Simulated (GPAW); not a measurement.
## TiPO4 (Cmcm): the P K absorption edge

What does one-electron theory with a core hole give for the P K edge of TiPO4 (Cmcm)?

Calculated with GPAW 26.7.0; X-ray absorption from dipole matrix elements to empty bands, plane-wave PAW LDA.

## 1. Set-up

Symmetry: Cmcm, No. 63, orthorhombic system. Conventional cell: a = 5.298 Å, b = 7.911 Å, c = 6.347 Å, α = 90.00°, β = 90.00°, γ = 90.00°. Nearest to Ti lie 6 O at 1.95 to 2.12 Å. Nearest to P lie 4 O at 1.52 to 1.56 Å. Nearest to O lie 1 P at 1.52 Å and 1 Ti at 1.95 Å. Nearest to O lie 1 P at 1.56 Å and 2 Ti at 2.12 Å. Farther neighbours and most contacts between anions are not listed.

Structure file:

```cif
data_structure
_symmetry_space_group_name_H-M 'P 1'
_symmetry_Int_Tables_number 1
_cell_length_a 4.7607
_cell_length_b 4.7607
_cell_length_c 6.3473
_cell_angle_alpha 90.000
_cell_angle_beta 90.000
_cell_angle_gamma 112.375
_cell_volume 133.03
loop_
_atom_site_label
_atom_site_type_symbol
_atom_site_fract_x
_atom_site_fract_y
_atom_site_fract_z
_atom_site_occupancy
Ti1 Ti 0.00000 0.00000 0.50000 1
Ti2 Ti 0.00000 0.00000 0.00000 1
P3 P 0.35010 0.64990 0.75000 1
P4 P 0.64990 0.35010 0.25000 1
O5 O 0.75700 0.24300 0.44910 1
O6 O 0.24300 0.75700 0.94910 1
O7 O 0.24300 0.75700 0.55090 1
O8 O 0.75700 0.24300 0.05090 1
O9 O 0.29620 0.22220 0.25000 1
O10 O 0.70380 0.77780 0.75000 1
O11 O 0.22220 0.29620 0.75000 1
O12 O 0.77780 0.70380 0.25000 1
```

## 2. Ground state of the crystal

A plain self-consistent run shows whether there is a gap, which decides the set-up of the core-hole run.

The input, scf.py:

```python
import numpy as np
from ase import Atoms
from ase.parallel import parprint, paropen
from gpaw import GPAW, PW, FermiDirac, Mixer, MixerDif, setup_paths
from gpaw.test import gen
setup_paths.insert(0, '.')
gen('P', name='nch1s', xcname='LDA', corehole=(1, 0, 0), write_xml=True)
from gpaw.mpi import world
world.barrier()

atoms = Atoms('Ti2P2O8',
    cell=[[2.64925, -3.9555, 0],
     [2.64925, 3.9555, 0],
     [0, 0, 6.3473]],
    scaled_positions=[[0, 0, 0.5],
     [0, 0, 0],
     [0.3501, 0.6499, 0.75],
     [0.6499, 0.3501, 0.25],
     [0.757, 0.243, 0.4491],
     [0.243, 0.757, 0.9491],
     [0.243, 0.757, 0.5509],
     [0.757, 0.243, 0.0509],
     [0.2962, 0.2222, 0.25],
     [0.7038, 0.7778, 0.75],
     [0.2222, 0.2962, 0.75],
     [0.7778, 0.7038, 0.25]],
    pbc=True)
atoms.calc = calc = GPAW(legacy_gpaw=True, mode=PW(500, force_complex_dtype=True), xc='LDA', setups={2: 'nch1s'},
    kpts={'size': (6, 6, 4), 'gamma': True}, occupations=FermiDirac(0.05),
    charge=0, mixer=Mixer(0.1, 5, 50), maxiter=150,
    convergence={'density': 0.0001, 'eigenstates': 1e-6}, txt='scf.txt')
energy = atoms.get_potential_energy() + calc.get_reference_energy()
ef = calc.get_fermi_level()
out = dict(energy=energy, fermi=ef, forces=atoms.get_forces().tolist())
parprint(f'all-electron energy {energy:.4f} eV, Fermi level {ef:.4f} eV')
ev = np.array([[calc.get_eigenvalues(k, s) for k in range(len(calc.get_ibz_k_points()))] for s in range(calc.get_number_of_spins())])
out['homo'], out['lumo'], out['counts'] = ev[ev < ef].max(), ev[ev > ef].min(), sorted(set((ev < ef).sum((0, 2)).tolist()))
out['filled'] = (ev[:, 0] < ef).sum(1).tolist()
import json
with paropen('out.json', 'w') as f:
    json.dump(out, f)
```

Command:

```
OMP_NUM_THREADS=1 mpirun -n 4 gpaw python scf.py
```

Numbers of over 12 decimals in the logs are rounded to 6 here.

The program printed:

```text
Input parameters:
  convergence: {density: 0.0001,
                eigenstates: 1e-06}
  kpts: {gamma: True,
         size: (6, 6, 4)}
  maxiter: 150
  mixer: {backend: pulay,
          beta: 0.1,
          method: separate,
          nmaxold: 5,
          weight: 50}
  mode: {ecut: 500.0,
         force_complex_dtype: True,
         name: pw}
  occupations: {fixmagmom: False,
                name: fermi-dirac,
                width: 0.05}
  setups: {2: nch1s}

Initialize ...

[... PAW data sets ...]

Reference energy: -81116.374283  # eV

Spin-paired calculation

[... convergence settings ...]
Symmetries present (total): 2
  [... symmetry matrices ...]

144 k-points: 6 x 6 x 4 Monkhorst-Pack grid + [1/12,1/12,1/8]
47 k-points in the irreducible part of the Brillouin zone
       k-points in crystal coordinates                weights
   0:     0.00000000    0.00000000    0.00000000          1/144
   1:     0.00000000    0.00000000    0.25000000          2/144
   2:     0.00000000    0.00000000    0.50000000          1/144
   3:     0.16666667   -0.16666667   -0.25000000          2/144
   4:     0.16666667   -0.16666667    0.00000000          2/144
   5:     0.16666667   -0.16666667    0.25000000          2/144
   6:     0.16666667   -0.16666667    0.50000000          2/144
   7:     0.16666667    0.00000000   -0.25000000          4/144
   8:     0.16666667    0.00000000    0.00000000          4/144
   9:     0.16666667    0.00000000    0.25000000          4/144
          ...
  46:     0.50000000    0.50000000    0.50000000          1/144

Wave functions: Plane wave expansion
  Cutoff energy: 500.000 eV
  Number of coefficients (min, max): 3348, 3403
  Pulay-stress correction: 0.000000 eV/Ang^3 (de/decut=0.000000)
  Using FFTW library
  Wavefunction extrapolation:
    Improved wavefunction reuse through dual PAW basis

Occupation numbers: Fermi-Dirac:
  width: 0.0500  # eV

Eigensolver
   Davidson(niter=2)

Densities:
  Coarse grid: 25*25*35 grid
  Fine grid: 50*50*70 grid
  Total Charge: 0.000000

Density mixing:
  Method: separate
  Backend: pulay
  Linear mixing parameter: 0.1
  old densities: 5
  Width of damping distribution: 1.1
  Damping of long wavelength oscillations: 50

[... Hamiltonian set-up ...]
Number of atoms: 12
Number of atomic orbitals: 66
Number of bands in calculation: 54
Number of valence electrons: 82
Bands to converge: occupied

... initialized

Initializing position-dependent things.

Density initialized from atomic densities
Creating initial wave functions:
  54 bands from LCAO basis set

                O

            O  P  O
                O
        Ti

           O O    O
              P
        Ti
             O

Atomic positions and initial magnetic moments

Positions:
   0 Ti     0.000000    0.000000    3.173650    ( 0.0000,  0.0000,  0.0000)
   1 Ti     0.000000    0.000000    0.000000    ( 0.0000,  0.0000,  0.0000)
   2 P      2.649250    1.185859    4.760475    ( 0.0000,  0.0000,  0.0000)
   3 P      2.649250   -1.185859    1.586825    ( 0.0000,  0.0000,  0.0000)
   4 O      2.649250   -2.033127    2.850572    ( 0.0000,  0.0000,  0.0000)
   5 O      2.649250    2.033127    6.024222    ( 0.0000,  0.0000,  0.0000)
   6 O      2.649250    2.033127    3.496728    ( 0.0000,  0.0000,  0.0000)
   7 O      2.649250   -2.033127    0.323078    ( 0.0000,  0.0000,  0.0000)
   8 O      1.373371   -0.292707    1.586825    ( 0.0000,  0.0000,  0.0000)
   9 O      3.925129    0.292707    4.760475    ( 0.0000,  0.0000,  0.0000)
  10 O      1.373371    0.292707    4.760475    ( 0.0000,  0.0000,  0.0000)
  11 O      3.925129   -0.292707    1.586825    ( 0.0000,  0.0000,  0.0000)

Unit cell:
           periodic     x           y           z      points  spacing
  1. axis:    yes    2.649250   -3.955500    0.000000    25     0.1761
  2. axis:    yes    2.649250    3.955500    0.000000    25     0.1761
  3. axis:    yes    0.000000    0.000000    6.347300    35     0.1814

  Lengths:   4.760725   4.760725   6.347300
  Angles:   90.000000  90.000000 112.374527

Effective grid spacing dv^(1/3) = 0.1825

iter:   1  -111.628933
iter:   2  -106.541623   -0.97  -0.88
iter:   3  -101.739449   -0.72  -0.99
iter:   4  -101.578367   -2.22  -1.38
iter:   5  -101.897857   -1.69  -1.44
iter:   6  -101.681792   -2.58  -1.72
iter:   7  -101.497550   -2.14  -1.92
iter:   8  -101.503922   -3.29  -2.14
iter:   9  -101.468694c  -2.85  -2.11
iter:  10  -101.461392   -3.48  -2.41
iter:  11  -101.461694c  -4.72  -2.74
iter:  12  -101.462623c  -4.02  -2.69
iter:  13  -101.461519c  -4.42  -2.74
iter:  14  -101.461616c  -4.83  -2.89
iter:  15  -101.461150c  -4.17  -2.96
iter:  16  -101.461020c  -5.33  -3.40
iter:  17  -101.460995c  -6.04c -3.63
iter:  18  -101.460994c  -6.12c -3.70
iter:  19  -101.460960c  -6.52c -3.69
iter:  20  -101.460919c  -5.98  -3.93
iter:  21  -101.460909c  -6.84c -3.94
iter:  22  -101.460912c  -7.43c -4.19c

Converged after 22 iterations.

Dipole moment: (-0.000000, -0.000000, -0.000000) |e|*Ang

Energy contributions relative to reference atoms: (reference = -81116.374283)

Kinetic:        +80.203460
Potential:      -76.338902
External:        +0.000000
XC:            -105.266201
Entropy (-ST):   -0.052506
Local:           -0.033016
SIC:             +0.000000
--------------------------
Free energy:   -101.487165
Extrapolated:  -101.460912

Showing only first 2 kpts
 Kpt  Band  Eigenvalues  Occupancy
  0    39      3.43611    2.00000
  0    40      6.49048    1.99999
  0    41      7.26372    0.07691
  0    42      7.40649    0.00459

  1    39      3.47459    2.00000
  1    40      6.67392    1.99962
  1    41      7.24221    0.11585
  1    42      7.42171    0.00339

Fermi level: 7.10277

No gap
No difference between direct/indirect transitions

Forces in eV/Ang:
  0 Ti    0.00000    0.00000   -0.00000
  1 Ti    0.00000    0.00000    0.00000
  2 P     0.00000    0.13550   -0.00003
  3 P     0.00000   -0.13550    0.00003
  4 O     0.00000   -0.47786    0.41539
  5 O     0.00000    0.47754    0.40728
  6 O     0.00000    0.47786   -0.41539
  7 O     0.00000   -0.47754   -0.40728
  8 O    -0.54186    0.32130    0.00273
  9 O     0.54186   -0.32130   -0.00273
 10 O    -0.54186   -0.32130   -0.00273
 11 O     0.54186    0.32130    0.00273
Scalar-relativistic atomic LDA calculation for P (Phosphorus, Z=15)
Core hole in 1s state (1s occupation: 2.0)
450 radial gridpoints.
|------------------------------------------------|
|------------------------------------------------|
[... the atom generator's iteration count ...]

Energy contributions:
-------------------------
Kinetic:     +341.479749
XC:           -21.839194
Potential:   -660.402537
-------------------------
Total:       -340.761981

state      eigenvalue         ekin         rmax
-----------------------------------------------
1s^2.0 :   -76.281580   106.327718        0.068
2s^2.0 :    -6.362337    15.621703        0.420
2p^6.0 :    -4.575935    14.804944        0.354
3s^2.0 :    -0.515028     2.181743        1.565
3p^3.0 :    -0.205646     1.462587        1.827
-----------------------------------------------
(units: Bohr and Hartree)

Generating PAW setup
Kinetic energy of the core from tauc = 333.550059
Cutoffs:
rc(s)=1.800
rc(p)=1.800
rc(d)=1.800
rc(vbar)=1.620
rc(comp)=1.800
rc(nct)=1.800

Kinetic energy of the core states: 332.728503
Charge: 0.0
Core electrons: 10.0
Valence electrons: 5.0
Pseudo-core charge: 0.181656
Shape function alpha=3.086
Pseudo-electron charge 5.454854
state    eigenvalue         norm
--------------------------------
3s(2) :    -0.515028     1.126397
*s    :     0.484972
3p(3) :    -0.205646     1.006802
*p    :     0.794354
*d    :     0.000000
--------------------------------

Diagonalizing with gridspacing h=0.050

state   all-electron     PAW
-------------------------------
3s:      -0.515028    -0.515337
3p:      -0.205646    -0.205904
*d:                    0.038554
*f:                    0.072541
-------------------------------
all-electron energy -81217.8352 eV, Fermi level 7.1028 eV
```

Wall time 51 s (4 MPI ranks of Intel Xeon Platinum 8488C (Sapphire Rapids), shared host); peak memory 0.29 GiB; 3.4 min of CPU time.

The mesh shows no gap, so the system is treated as a metal and the core electron is put at the Fermi level (neutral cell).

## 3. Cell without a hole, the energy reference

The photon energy needs a difference of total energies, so the cell and mesh of the coming hole run are first run without a hole.

Edit scf.py of step 2 so:

```diff
@@ -28,3 +28,3 @@
 atoms.calc = calc = GPAW(legacy_gpaw=True, mode=PW(500, force_complex_dtype=True), xc='LDA', setups={2: 'nch1s'},
-    kpts={'size': (6, 6, 4), 'gamma': True}, occupations=FermiDirac(0.05),
+    kpts={'size': (5, 5, 4), 'gamma': True}, occupations=FermiDirac(0.1),
     charge=0, mixer=Mixer(0.1, 5, 50), maxiter=150,
```

The program printed:

```text
Input parameters:
  convergence: {density: 0.0001,
                eigenstates: 1e-06}
  kpts: {gamma: True,
         size: (5, 5, 4)}
  maxiter: 150
  mixer: {backend: pulay,
          beta: 0.1,
          method: separate,
          nmaxold: 5,
          weight: 50}
  mode: {ecut: 500.0,
         force_complex_dtype: True,
         name: pw}
  occupations: {fixmagmom: False,
                name: fermi-dirac,
[...]
--------------------------------
3s(2) :    -0.515028     1.126397
*s    :     0.484972
3p(3) :    -0.205646     1.006802
*p    :     0.794354
*d    :     0.000000
--------------------------------

Diagonalizing with gridspacing h=0.050

state   all-electron     PAW
-------------------------------
3s:      -0.515028    -0.515337
3p:      -0.205646    -0.205904
*d:                    0.038554
*f:                    0.072541
-------------------------------
all-electron energy -81217.8445 eV, Fermi level 7.0412 eV
[key lines of the parts left out:]
Converged after 21 iterations.
Dipole moment: (-0.000000, -0.000000, -0.000000) |e|*Ang
Free energy:   -101.567723
Fermi level: 7.04117
```

The job ended after 38 s (4 MPI ranks; peak memory 0.28 GiB).

Reference energy: -81217.845 eV with the cores included.

(Continued in part 2 of 3.)

[Banner, clock and machine lines of the logs are left out without a mark of their own.]

[Logs are printed without paths, hosts, clocks, repeated set-up lines and the standing remarks that a program may print on its own settings, such as how far it seeks lower states.]

[Hosts, paths, dates, database ids (printed as entryN), source tags and the programs' standing remarks are cut or masked in the printed files.]

[Lists of maxima count a maximum above −3 eV only where it reaches 4 % of the highest in the window and stands out from its surroundings by 2 % of it (1.5 % where it reaches 55 %); shoulders and weaker maxima are passed over, and of the rest the first, up to two pre-edge ones and the few strongest are named.]
